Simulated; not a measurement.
System: BeCo (Pm-3m), space group Pm-3m.

```
Be Co
1.0
     2.59138    0.00000    0.00000
     0.00000    2.59138    0.00000
     0.00000    0.00000    2.59138
Be Co
1 1
Cartesian
  0.0000 0.0000 0.0000
  1.2957 1.2957 1.2957
```

Level of theory: DFT PBEsol, scalar-relativistic, plane waves, PAW; PAW set soft_1. Run with cutoff 420 eV, 16×16×16 k-mesh, 4×4×4 q-mesh, Gaussian occupations, smearing width 0.15 eV, volume 1.03 of the rest volume, collinear spin, PAW set soft 1, starting moments 0 0.46 μB. The run is spin-polarised. The ferromagnetic order comes from parallel starting moments and need not be the ground state. With no gap, or one that is small against the smearing, the frequencies hang on the k mesh and the smearing, most of all near Kohn anomalies. The PAW files were made for PBE and serve the other functionals too.

Interpolated from a 4×4×4 q mesh.

Predict the phonon branches.

With 2 atoms in the cell there are 6 branches, three of them acoustic and zero at Γ. The masses differ by a factor of 6.5 (Co against Be): the 3 top branches, three for each Be, split off, and on this path no mode lies between 251 and 438 cm⁻¹. The highest branch reaches 519 cm⁻¹ on this path, at Γ. No branch goes imaginary on this path.

The phonon branches at the labelled points (cm⁻¹):

```tsv
point	branch 1	branch 2	branch 3	branch 4	branch 5	branch 6
Γ	0	0	0	519	519	519
halfway	143	143	177	468	516	516
X	206	206	251	438	511	511
halfway	155	194	220	481	502	510
M	118	118	237	489	514	514
halfway	96	181	222	478	504	509
Γ	0	0	0	519	519	519
halfway	174	174	206	492	506	506
R	251	251	251	510	510	510
halfway	170	194	228	499	505	508
X	206	206	251	438	511	511
jump to R	251	251	251	510	510	510
halfway	195	195	246	498	510	510
M	118	118	237	489	514	514
```

The phonon branches as a text plot (rows in cm⁻¹):

```
    508 |********************************************************
    487 |  *        ************     ****            *        ***
    465 |   **    **                                  **
    443 |     ****                                      **
    422 |
    400 |
    379 |
    357 |
    335 |
    314 |
    292 |
    270 |
    249 |      ***                          *******     ********
    227 |     *   * *******  *         *   **    * *** *   *    *
    205 |    * *****       ** *      ** ****      ** *****  **
    184 |   * *   * *     *  * *        ***        **  *
    162 |    *     * *   *    *     *               ***       *
    141 |   *       ***                *                       *
    119 |  *          *******  **    **                         *
     97 |  *                 *
     76 | *                   * ** **
     54 | *                    * *
     32 |*                      *  *
     11 |                        **
         Γ      X      M          Γ            R        X|R     M
```

Measured cost: 5 min on 4 threads of Intel Xeon Platinum 8488C (Sapphire Rapids), shared host (DFPT phonons, PBEsol, spin-polarised, BeCo, 2 atoms, k-mesh 16×16×16, cutoff 420 eV, q-mesh 4×4×4).

[Logs are printed without paths, hosts, clocks, repeated set-up lines and the standing remarks that a program may print on its own settings, such as how far it seeks lower states.]

[Hosts, paths, dates, database ids (printed as entryN), source tags and the programs' standing remarks are cut or masked in the printed files.]
